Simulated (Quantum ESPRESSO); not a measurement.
# EuHfO3: parallel moments in the primitive cell, part 2 of 2

Aim: the moments that EuHfO3 holds when they start parallel.

Quantum ESPRESSO 7.5; PBE with U = 6 eV on Eu f (atomic projectors); plane waves with SSSP 1.3 efficiency PBE potentials, no spin-orbit coupling.

So far, absolute magnetization (μB): step 2 (run 1 (ferro +)) 7.10.

## (4) An input with a fault

One input was spoiled on purpose, to see how the program answers.

Contents of pw.in:

```
&CONTROL
  calculation = 'scf'
  prefix = 'pwscf'
  outdir = './tmp'
  pseudo_dir = './pseudo'
  disk_io = 'nowf'
/
&SYSTEM
  ibrav = 0
  nat = 5
  ntyp = 3
  ecutwfc = 60
  ecutrho = 440
  nbnd = 36
  occupations = 'smearing'
  smearing = 'fd'
  degauss = 0.00367493
  starting_magnetization(1) = 0.4118
  starting_magnetization(2) = 0
  starting_magnetization(3) = 0
/
&ELECTRONS
  conv_thr = 1d-08
  electron_maxstep = 50
  mixing_beta = 0.3
/
ATOMIC_SPECIES
Eu    151.9640 Eu.paw.z_17.atompaw.wentzcovitch.v1.2.upf
Hf    178.4900 Hf-sp.oncvpsp.upf
O      15.9990 O.pbe-n-kjpaw_psl.0.1.UPF
CELL_PARAMETERS angstrom
   4.0976867235    0.0000000000    0.0000000000
   0.0000000000    4.0976867235    0.0000000000
   0.0000000000    0.0000000000    4.0976867235
ATOMIC_POSITIONS crystal
Eu      0.5000000000    0.5000000000    0.5000000000
Hf      0.0000000000    0.0000000000    0.0000000000
O       0.5000000000    0.0000000000    0.0000000000
O       0.0000000000    0.5000000000    0.0000000000
O       0.0000000000    0.0000000000    0.5000000000
K_POINTS automatic
6 6 6 0 0 0
HUBBARD {atomic}
U Eu-4f 6.0000
```

On the command line:

```
OMP_NUM_THREADS=1 mpirun -n 2 pw.x -nk 2 -in pw.in > pw.out
```

The program printed:

```text
[banner, memory and clock lines left out]
Program PWSCF v.7.5 starts

     file Eu.paw.z_17.atompaw.wentzcovitch.v1.2.upf: wavefunction(s)  6S 0P 5D 0D 4F 0F renormalized
     file O.pbe-n-kjpaw_psl.0.1.UPF: wavefunction(s)  2P renormalized
     Message from routine setup:
     using ibrav=0 with symmetry is DISCOURAGED, use correct ibrav instead

     bravais-lattice index     =            0
     lattice parameter (alat)  =       7.7435  a.u.
     unit-cell volume          =     464.3152 (a.u.)^3
     number of atoms/cell      =            5
     number of atomic types    =            3
     number of electrons       =        47.00
     number of Kohn-Sham states=           36
     kinetic-energy cutoff     =      60.0000  Ry
     charge density cutoff     =     440.0000  Ry
     scf convergence threshold =      1.0E-08
     mixing beta               =       0.3000
     number of iterations used =            8  plain     mixing
     Exchange-correlation= SLA  PW   PBX  PBC
                           (   1   4   3   4   0   0   0)
     Hubbard projectors: atomic
     Hubbard parameters of DFT+U (Dudarev formulation) in eV:
     U(Eu-4f) =  6.0000

     Internal variables: lda_plus_u =T, lda_plus_u_kind = 0

     Internal variables: orbital_resolved =F, hub_pot_fix =F, apply_U = F

     [... lines left out ...]
     PseudoPot. # 1 for Eu read from file:
     Eu.paw.z_17.atompaw.wentzcovitch.v1.2.upf
     Pseudo is Projector augmented-wave + core cor, Zval = 17.0

     PseudoPot. # 2 for Hf read from file:
     Hf-sp.oncvpsp.upf
     Pseudo is Norm-conserving + core correction, Zval = 12.0

     PseudoPot. # 3 for O  read from file:
     O.pbe-n-kjpaw_psl.0.1.UPF
     Pseudo is Projector augmented-wave + core cor, Zval =  6.0

     atomic species   valence    mass     pseudopotential
     Eu               17.00   151.96400     Eu( 1.00)
     Hf               12.00   178.49000     Hf( 1.00)
     O                 6.00    15.99900     O ( 1.00)

     48 Sym. Ops., with inversion, found

   Cartesian axes

     site n.     atom                  positions (alat units)
         1        Eu     tau(   1) = (   0.5000000   0.5000000   0.5000000  )
         2        Hf     tau(   2) = (   0.0000000   0.0000000   0.0000000  )
         3        O      tau(   3) = (   0.5000000   0.0000000   0.0000000  )
         4        O      tau(   4) = (   0.0000000   0.5000000   0.0000000  )
         5        O      tau(   5) = (   0.0000000   0.0000000   0.5000000  )

     number of k points=    20  Fermi-Dirac smearing, width (Ry)=  0.0037

     Dense  grid:    72455 G-vectors     FFT dimensions: (  54,  54,  54)

     Smooth grid:    29039 G-vectors     FFT dimensions: (  40,  40,  40)

     Initial potential from superposition of free atoms

     starting charge      46.9934, renormalised to      47.0000

     STARTING HUBBARD OCCUPATIONS:

     =================== HUBBARD OCCUPATIONS ===================
     ------------------------ ATOM    1 ------------------------
     Tr[ns(  1)] =   6.00000
     [... lines left out ...]
     Number of occupied Hubbard levels =    6.0000

     Atomic wfc used for Hubbard projectors are NOT orthogonalized

     Starting wfcs are   54 randomized atomic wfcs
     Checking if some PAW data can be deallocated...

     Self-consistent Calculation

     iteration #  1     ecut=    60.00 Ry     beta= 0.30
     Davidson diagonalization with overlap
     ethr =  1.00E-02,  avg # of iterations =  2.0

     =================== HUBBARD OCCUPATIONS ===================
     ------------------------ ATOM    1 ------------------------
     Tr[ns(  1)] =   7.02731
     [... lines left out ...]
     Number of occupied Hubbard levels =    7.0273

     total energy              =    -879.51292534 Ry
     estimated scf accuracy    <       1.50445828 Ry

     [... further iterations left out ...]

     iteration # 12     ecut=    60.00 Ry     beta= 0.30
     Davidson diagonalization with overlap
     ethr =  5.00E-11,  avg # of iterations =  5.1

     End of self-consistent calculation

     =================== HUBBARD OCCUPATIONS ===================
     ------------------------ ATOM    1 ------------------------
     Tr[ns(  1)] =   6.93889
     [... lines left out ...]
     Number of occupied Hubbard levels =    6.9389
     [... lines left out ...]
     the Fermi energy is    13.8880 ev

!    total energy              =    -880.37620222 Ry
     estimated scf accuracy    <          2.5E-09 Ry
     smearing contrib. (-TS)   =      -0.00869125 Ry
     internal energy E=F+TS    =    -880.36751097 Ry

     The total energy is F=E-TS. E is the sum of the following terms:
     one-electron contribution =     -97.87436870 Ry
     hartree contribution      =      82.91601008 Ry
     xc contribution           =     -71.56682510 Ry
     ewald contribution        =    -308.12121838 Ry
     Hubbard energy            =       0.20450150 Ry
     one-center paw contrib.   =    -485.92561038 Ry

     convergence has been achieved in  12 iterations
```

The job ended after 39 s (2 MPI ranks of Arm Neoverse V2, shared host; peak memory 0.89 GiB; 77 s of CPU time).

The run converged, but its input is faulty, so its numbers are not to be trusted.

The fault in the input: starting_magnetization without nspin.

## (5) The states side by side

An order is kept where moments of 0.15 μB or more survive with the typed signs; meshes match where a doubled cell samples the same k points as the first cell.

Orders:

| start | final state | typed order kept | energy over the lowest (meV a seeded atom) | largest site moment (μB) | net moment (μB a cell of the first run) | mesh matched | CPU time (s) |
| --- | --- | --- | --- | --- | --- | --- | --- |
| ferro + | ferromagnetic | yes | 0 | 6.866 | 7 | yes | 160.8 |
| no spin polarisation | non-magnetic | - | 9959 | 0 | 0 | yes | 82.97 |

## (6) The lowest state again, with its states saved

Edit pw.in of step 4 so:

```diff
@@ -5,3 +5,3 @@
   pseudo_dir = './pseudo'
-  disk_io = 'nowf'
+  disk_io = 'low'
 /
@@ -9,2 +9,3 @@
   ibrav = 0
+  celldm(1) = 8
   nat = 5
@@ -13,3 +14,3 @@
   ecutrho = 440
-  nbnd = 36
+  nbnd = 40
   occupations = 'smearing'
@@ -17,2 +18,3 @@
   degauss = 0.00367493
+  nspin = 2
   starting_magnetization(1) = 0.4118
@@ -23,3 +25,3 @@
   conv_thr = 1d-08
-  electron_maxstep = 50
+  electron_maxstep = 150
   mixing_beta = 0.3
@@ -30,6 +32,6 @@
 O      15.9990 O.pbe-n-kjpaw_psl.0.1.UPF
-CELL_PARAMETERS angstrom
-   4.0976867235    0.0000000000    0.0000000000
-   0.0000000000    4.0976867235    0.0000000000
-   0.0000000000    0.0000000000    4.0976867235
+CELL_PARAMETERS alat
+   0.9679382064913    0.0000000000000    0.0000000000000
+   0.0000000000000    0.9679382064913    0.0000000000000
+   0.0000000000000    0.0000000000000    0.9679382064913
 ATOMIC_POSITIONS crystal
```

The program printed:

```text
     [... lines left out ...]
Program PWSCF v.7.5 starts
     [... lines left out ...]
     number of atoms/cell      =            5
     [... lines left out ...]
     number of electrons       =        47.00
     number of Kohn-Sham states=           40
     kinetic-energy cutoff     =      60.0000  Ry
     charge density cutoff     =     440.0000  Ry
     scf convergence threshold =      1.0E-08
     [... lines left out ...]
     48 Sym. Ops., with inversion, found
     [... lines left out ...]
     number of k points=    20  Fermi-Dirac smearing, width (Ry)=  0.0037
     [... lines left out ...]
     iteration # 12     ecut=    60.00 Ry     beta= 0.30
     [... lines left out ...]
     Magnetic moment per site  (integrated on atomic sphere of radius R)
     atom   1 (R=0.282)  charge= 14.5045  magn=  6.8659
     atom   2 (R=0.200)  charge=  7.5181  magn=  0.0030
     atom   3 (R=0.200)  charge=  5.6625  magn= -0.0168
     atom   4 (R=0.200)  charge=  5.6625  magn= -0.0168
     atom   5 (R=0.200)  charge=  5.6625  magn= -0.0168
     [... lines left out ...]
     Tr[ns(  1)] (up, down, total) =   6.96007  0.01629  6.97636
     [... lines left out ...]
     the Fermi energy is    13.4552 ev
!    total energy              =    -881.10816150 Ry
     estimated scf accuracy    <          1.8E-09 Ry
     smearing contrib. (-TS)   =      -0.00000000 Ry
     [... lines left out ...]
     total magnetization       =     7.00 Bohr mag/cell
     absolute magnetization    =     7.10 Bohr mag/cell
     convergence has been achieved in  12 iterations
```

Run time: 77 s. Hardware: 2 MPI ranks; peak memory 0.97 GiB; 2.6 min of CPU time.

Numbers from this step:

| Property | Result |
| --- | --- |
| smearing term TS | 2.08e-11 eV |
| magnetization | 7 μB |
| absolute magnetization | 7.102 μB |
| final state | ferromagnetic |
| largest moment | 6.866 μB |

## (7) Löwdin moments

projwfc.x projects the saved states on orthogonalised atomic orbitals of the pseudopotential files.

The program printed:

```text
[banner, memory and clock lines left out]
Program PROJWFC v.7.5 starts

     [... lines left out ...]
     file Eu.paw.z_17.atompaw.wentzcovitch.v1.2.upf: wavefunction(s)  6S 0P 5D 0D 4F 0F renormalized
     file O.pbe-n-kjpaw_psl.0.1.UPF: wavefunction(s)  2P renormalized

     IMPORTANT: XC functional enforced from input :
     Exchange-correlation= PBE
                           (   1   4   3   4   0   0   0)
     Any further DFT definition will be discarded
     Please, verify this is what you really want

     G-vector sticks info

     Gaussian broadening (read from input): ngauss,degauss=   0    0.010000

     Calling projwave ....

  Problem Sizes
  natomwfc =           54
  nbnd     =           40
  nkstot   =           40
  npwx     =         3743
  nkb      =           88

     Atomic states used for projection
     (read from pseudopotential files):

     state #   1: atom   1 (Eu ), wfc  1 (l=0 m= 1)
     state #   2: atom   1 (Eu ), wfc  2 (l=0 m= 1)
     state #   3: atom   1 (Eu ), wfc  3 (l=1 m= 1)
     state #   4: atom   1 (Eu ), wfc  3 (l=1 m= 2)
     state #   5: atom   1 (Eu ), wfc  3 (l=1 m= 3)
     state #   6: atom   1 (Eu ), wfc  4 (l=1 m= 1)
     state #   7: atom   1 (Eu ), wfc  4 (l=1 m= 2)
     state #   8: atom   1 (Eu ), wfc  4 (l=1 m= 3)
     state #   9: atom   1 (Eu ), wfc  5 (l=2 m= 1)
     state #  10: atom   1 (Eu ), wfc  5 (l=2 m= 2)
     state #  11: atom   1 (Eu ), wfc  5 (l=2 m= 3)
     state #  12: atom   1 (Eu ), wfc  5 (l=2 m= 4)
     state #  13: atom   1 (Eu ), wfc  5 (l=2 m= 5)
     state #  14: atom   1 (Eu ), wfc  6 (l=2 m= 1)
[...]
state #  21: atom   1 (Eu ), wfc  7 (l=3 m= 3)
     state #  22: atom   1 (Eu ), wfc  7 (l=3 m= 4)
     state #  23: atom   1 (Eu ), wfc  7 (l=3 m= 5)
     state #  24: atom   1 (Eu ), wfc  7 (l=3 m= 6)
     state #  25: atom   1 (Eu ), wfc  7 (l=3 m= 7)
     state #  26: atom   1 (Eu ), wfc  8 (l=3 m= 1)
     state #  27: atom   1 (Eu ), wfc  8 (l=3 m= 2)
     state #  28: atom   1 (Eu ), wfc  8 (l=3 m= 3)
     state #  29: atom   1 (Eu ), wfc  8 (l=3 m= 4)
     state #  30: atom   1 (Eu ), wfc  8 (l=3 m= 5)
     state #  31: atom   1 (Eu ), wfc  8 (l=3 m= 6)
     state #  32: atom   1 (Eu ), wfc  8 (l=3 m= 7)
     state #  33: atom   2 (Hf ), wfc  1 (l=0 m= 1)
     state #  34: atom   2 (Hf ), wfc  2 (l=1 m= 1)
     state #  35: atom   2 (Hf ), wfc  2 (l=1 m= 2)
     state #  36: atom   2 (Hf ), wfc  2 (l=1 m= 3)
     state #  37: atom   2 (Hf ), wfc  3 (l=2 m= 1)
     state #  38: atom   2 (Hf ), wfc  3 (l=2 m= 2)
     state #  39: atom   2 (Hf ), wfc  3 (l=2 m= 3)
     state #  40: atom   2 (Hf ), wfc  3 (l=2 m= 4)
     state #  41: atom   2 (Hf ), wfc  3 (l=2 m= 5)
     state #  42: atom   2 (Hf ), wfc  4 (l=0 m= 1)
     state #  43: atom   3 (O  ), wfc  1 (l=0 m= 1)
     state #  44: atom   3 (O  ), wfc  2 (l=1 m= 1)
     state #  45: atom   3 (O  ), wfc  2 (l=1 m= 2)
     state #  46: atom   3 (O  ), wfc  2 (l=1 m= 3)
     state #  47: atom   4 (O  ), wfc  1 (l=0 m= 1)
     state #  48: atom   4 (O  ), wfc  2 (l=1 m= 1)
     state #  49: atom   4 (O  ), wfc  2 (l=1 m= 2)
     state #  50: atom   4 (O  ), wfc  2 (l=1 m= 3)
     state #  51: atom   5 (O  ), wfc  1 (l=0 m= 1)
     state #  52: atom   5 (O  ), wfc  2 (l=1 m= 1)
     state #  53: atom   5 (O  ), wfc  2 (l=1 m= 2)
     state #  54: atom   5 (O  ), wfc  2 (l=1 m= 3)

 [... projections of the bands left out ...]

Lowdin Charges:

     Atom #   1: total charge =  17.0387, s =  2.1858, p =  6.1074, d =  1.2703, f =  7.4751
                 spin up      =  12.0322, s =  1.0984,
                 spin up      =  12.0322, p =  3.0628, pz=  1.0209, px=  1.0209, py=  1.0209,
                 spin up      =  12.0322, d =  0.6967, dz2=  0.1075, dxz=  0.1606, dyz=  0.1606, dx2-y2=  0.1075, dxy=  0.1606,
                 spin up      =  12.0322, f =  7.1743, fz3=  1.0236, fxz2=  1.0237, fyz2=  1.0237, fzx2-zy2=  1.0237, fxyz=  1.0323, fx3-3xy2=  1.0236, f3yx2-y3=  1.0236,
                 spin down    =   5.0066, s =  1.0875,
                 spin down    =   5.0066, p =  3.0446, pz=  1.0149, px=  1.0149, py=  1.0149,
                 spin down    =   5.0066, d =  0.5736, dz2=  0.0869, dxz=  0.1333, dyz=  0.1333, dx2-y2=  0.0869, dxy=  0.1333,
                 spin down    =   5.0066, f =  0.3009, fz3=  0.0344, fxz2=  0.0449, fyz2=  0.0449, fzx2-zy2=  0.0512, fxyz=  0.0440, fx3-3xy2=  0.0407, f3yx2-y3=  0.0407,
                 polarization =   7.0256, s =  0.0109, p =  0.0182, d =  0.1231, f =  6.8734
     Atom #   2: total charge =  10.3704, s =  2.3039, p =  5.8006, d =  2.2659, f =  0.0000
                 spin up      =   5.1919, s =  1.1521,
                 spin up      =   5.1919, p =  2.9006, pz=  0.9669, px=  0.9669, py=  0.9669,
                 spin up      =   5.1919, d =  1.1393, dz2=  0.2843, dxz=  0.1902, dyz=  0.1902, dx2-y2=  0.2843, dxy=  0.1902,
                 spin up      =   5.1919, f =  0.0000, fz3=  0.0000, fxz2=  0.0000, fyz2=  0.0000, fzx2-zy2=  0.0000, fxyz=  0.0000, fx3-3xy2=  0.0000, f3yx2-y3=  0.0000,
                 spin down    =   5.1785, s =  1.1518,
                 spin down    =   5.1785, p =  2.9000, pz=  0.9667, px=  0.9667, py=  0.9667,
                 spin down    =   5.1785, d =  1.1266, dz2=  0.2839, dxz=  0.1863, dyz=  0.1863, dx2-y2=  0.2839, dxy=  0.1863,
                 spin down    =   5.1785, f =  0.0000, fz3=  0.0000, fxz2=  0.0000, fyz2=  0.0000, fzx2-zy2=  0.0000, fxyz=  0.0000, fx3-3xy2=  0.0000, f3yx2-y3=  0.0000,
                 polarization =   0.0134, s =  0.0002, p =  0.0005, d =  0.0126, f =  0.0000
     Atom #   3: total charge =   6.4862, s =  1.6456, p =  4.8406, d =  0.0000, f =  0.0000
                 spin up      =   3.2351, s =  0.8228,
                 spin up      =   3.2351, p =  2.4123, pz=  0.7938, px=  0.8246, py=  0.7938,
                 spin up      =   3.2351, d =  0.0000, dz2=  0.0000, dxz=  0.0000, dyz=  0.0000, dx2-y2=  0.0000, dxy=  0.0000,
                 spin up      =   3.2351, f =  0.0000, fz3=  0.0000, fxz2=  0.0000, fyz2=  0.0000, fzx2-zy2=  0.0000, fxyz=  0.0000, fx3-3xy2=  0.0000, f3yx2-y3=  0.0000,
                 spin down    =   3.2511, s =  0.8228,
                 spin down    =   3.2511, p =  2.4283, pz=  0.8016, px=  0.8251, py=  0.8016,
                 spin down    =   3.2511, d =  0.0000, dz2=  0.0000, dxz=  0.0000, dyz=  0.0000, dx2-y2=  0.0000, dxy=  0.0000,
                 spin down    =   3.2511, f =  0.0000, fz3=  0.0000, fxz2=  0.0000, fyz2=  0.0000, fzx2-zy2=  0.0000, fxyz=  0.0000, fx3-3xy2=  0.0000, f3yx2-y3=  0.0000,
                 polarization =  -0.0160, s = -0.0000, p = -0.0160, d =  0.0000, f =  0.0000
     Atom #   4: total charge =   6.4862, s =  1.6456, p =  4.8406, d =  0.0000, f =  0.0000
                 spin up      =   3.2351, s =  0.8228,
                 spin up      =   3.2351, p =  2.4123, pz=  0.7938, px=  0.7938, py=  0.8246,
                 spin up      =   3.2351, d =  0.0000, dz2=  0.0000, dxz=  0.0000, dyz=  0.0000, dx2-y2=  0.0000, dxy=  0.0000,
                 spin up      =   3.2351, f =  0.0000, fz3=  0.0000, fxz2=  0.0000, fyz2=  0.0000, fzx2-zy2=  0.0000, fxyz=  0.0000, fx3-3xy2=  0.0000, f3yx2-y3=  0.0000,
                 spin down    =   3.2511, s =  0.8228,
                 spin down    =   3.2511, p =  2.4283, pz=  0.8016, px=  0.8016, py=  0.8251,
                 spin down    =   3.2511, d =  0.0000, dz2=  0.0000, dxz=  0.0000, dyz=  0.0000, dx2-y2=  0.0000, dxy=  0.0000,
                 spin down    =   3.2511, f =  0.0000, fz3=  0.0000, fxz2=  0.0000, fyz2=  0.0000, fzx2-zy2=  0.0000, fxyz=  0.0000, fx3-3xy2=  0.0000, f3yx2-y3=  0.0000,
                 polarization =  -0.0160, s = -0.0000, p = -0.0160, d =  0.0000, f =  0.0000
     Atom #   5: total charge =   6.4862, s =  1.6456, p =  4.8406, d =  0.0000, f =  0.0000
                 spin up      =   3.2351, s =  0.8228,
                 spin up      =   3.2351, p =  2.4123, pz=  0.8246, px=  0.7938, py=  0.7938,
                 spin up      =   3.2351, d =  0.0000, dz2=  0.0000, dxz=  0.0000, dyz=  0.0000, dx2-y2=  0.0000, dxy=  0.0000,
                 spin up      =   3.2351, f =  0.0000, fz3=  0.0000, fxz2=  0.0000, fyz2=  0.0000, fzx2-zy2=  0.0000, fxyz=  0.0000, fx3-3xy2=  0.0000, f3yx2-y3=  0.0000,
                 spin down    =   3.2511, s =  0.8228,
                 spin down    =   3.2511, p =  2.4283, pz=  0.8251, px=  0.8016, py=  0.8016,
                 spin down    =   3.2511, d =  0.0000, dz2=  0.0000, dxz=  0.0000, dyz=  0.0000, dx2-y2=  0.0000, dxy=  0.0000,
                 spin down    =   3.2511, f =  0.0000, fz3=  0.0000, fxz2=  0.0000, fyz2=  0.0000, fzx2-zy2=  0.0000, fxyz=  0.0000, fx3-3xy2=  0.0000, f3yx2-y3=  0.0000,
                 polarization =  -0.0160, s = -0.0000, p = -0.0160, d =  0.0000, f =  0.0000
     Spilling Parameter:   0.0028
```

The job ended after 3.8 s (2 MPI ranks; peak memory 0.37 GiB).

| atom | moment in the sphere (μB) | Löwdin moment (μB) | Löwdin charge (e) |
| --- | --- | --- | --- |
| Eu1 | 6.866 | 7.026 | 17.039 |
| Hf2 | 0.003 | 0.013 | 10.370 |
| O3 | -0.017 | -0.016 | 6.486 |
| O4 | -0.017 | -0.016 | 6.486 |
| O5 | -0.017 | -0.016 | 6.486 |

## (8) Occupations of the corrected shells in the lowest state

Occupations of the Hubbard shells:

| block | type | shell | spin | electrons | occupation numbers |
| --- | --- | --- | --- | --- | --- |
| 1 | Eu | 4f | up | 6.96 | 0.988 0.994 0.994 0.994 0.996 0.996 0.996 |
| 1 | Eu | 4f | down | 0.0163 | 0.001 0.001 0.001 0.001 0.004 0.004 0.004 |

## (9) What came out

```json
{"state found": "ferromagnetic (from ferro +)", "largest site moment": "6.87 μB", "state without moments (under the same U)": "9959 meV a seeded atom higher"}
```

Under a U the spinless run pays the Hubbard penalty of a partly filled shell, so its energy overstates what forming the moments gains. The largest moment reads 6.87 μB in the sphere and 7.03 μB by Löwdin projection; a site moment hangs on how space is shared out. No opposed start was run, so this says nothing of the order that the crystal takes. The 4f shell is half filled, so the spin-only picture is fair. In another run degenerate orbitals of a corrected shell are partly filled, so under the U its energy may be too high.

[Logs and program files are shortened in this print: banners, set-up blocks, solver, clock and traceback lines can be left out without a mark of their own.]

[Logs are printed without paths, hosts, clocks, repeated set-up lines and the standing remarks that a program may print on its own settings, such as how far it seeks lower states.]

[Hosts, paths, dates, database ids (printed as entryN), source tags and the programs' standing remarks are cut or masked in the printed files.]

[Where a cell is said to come from a database of computed structures, the database is the Materials Project.]
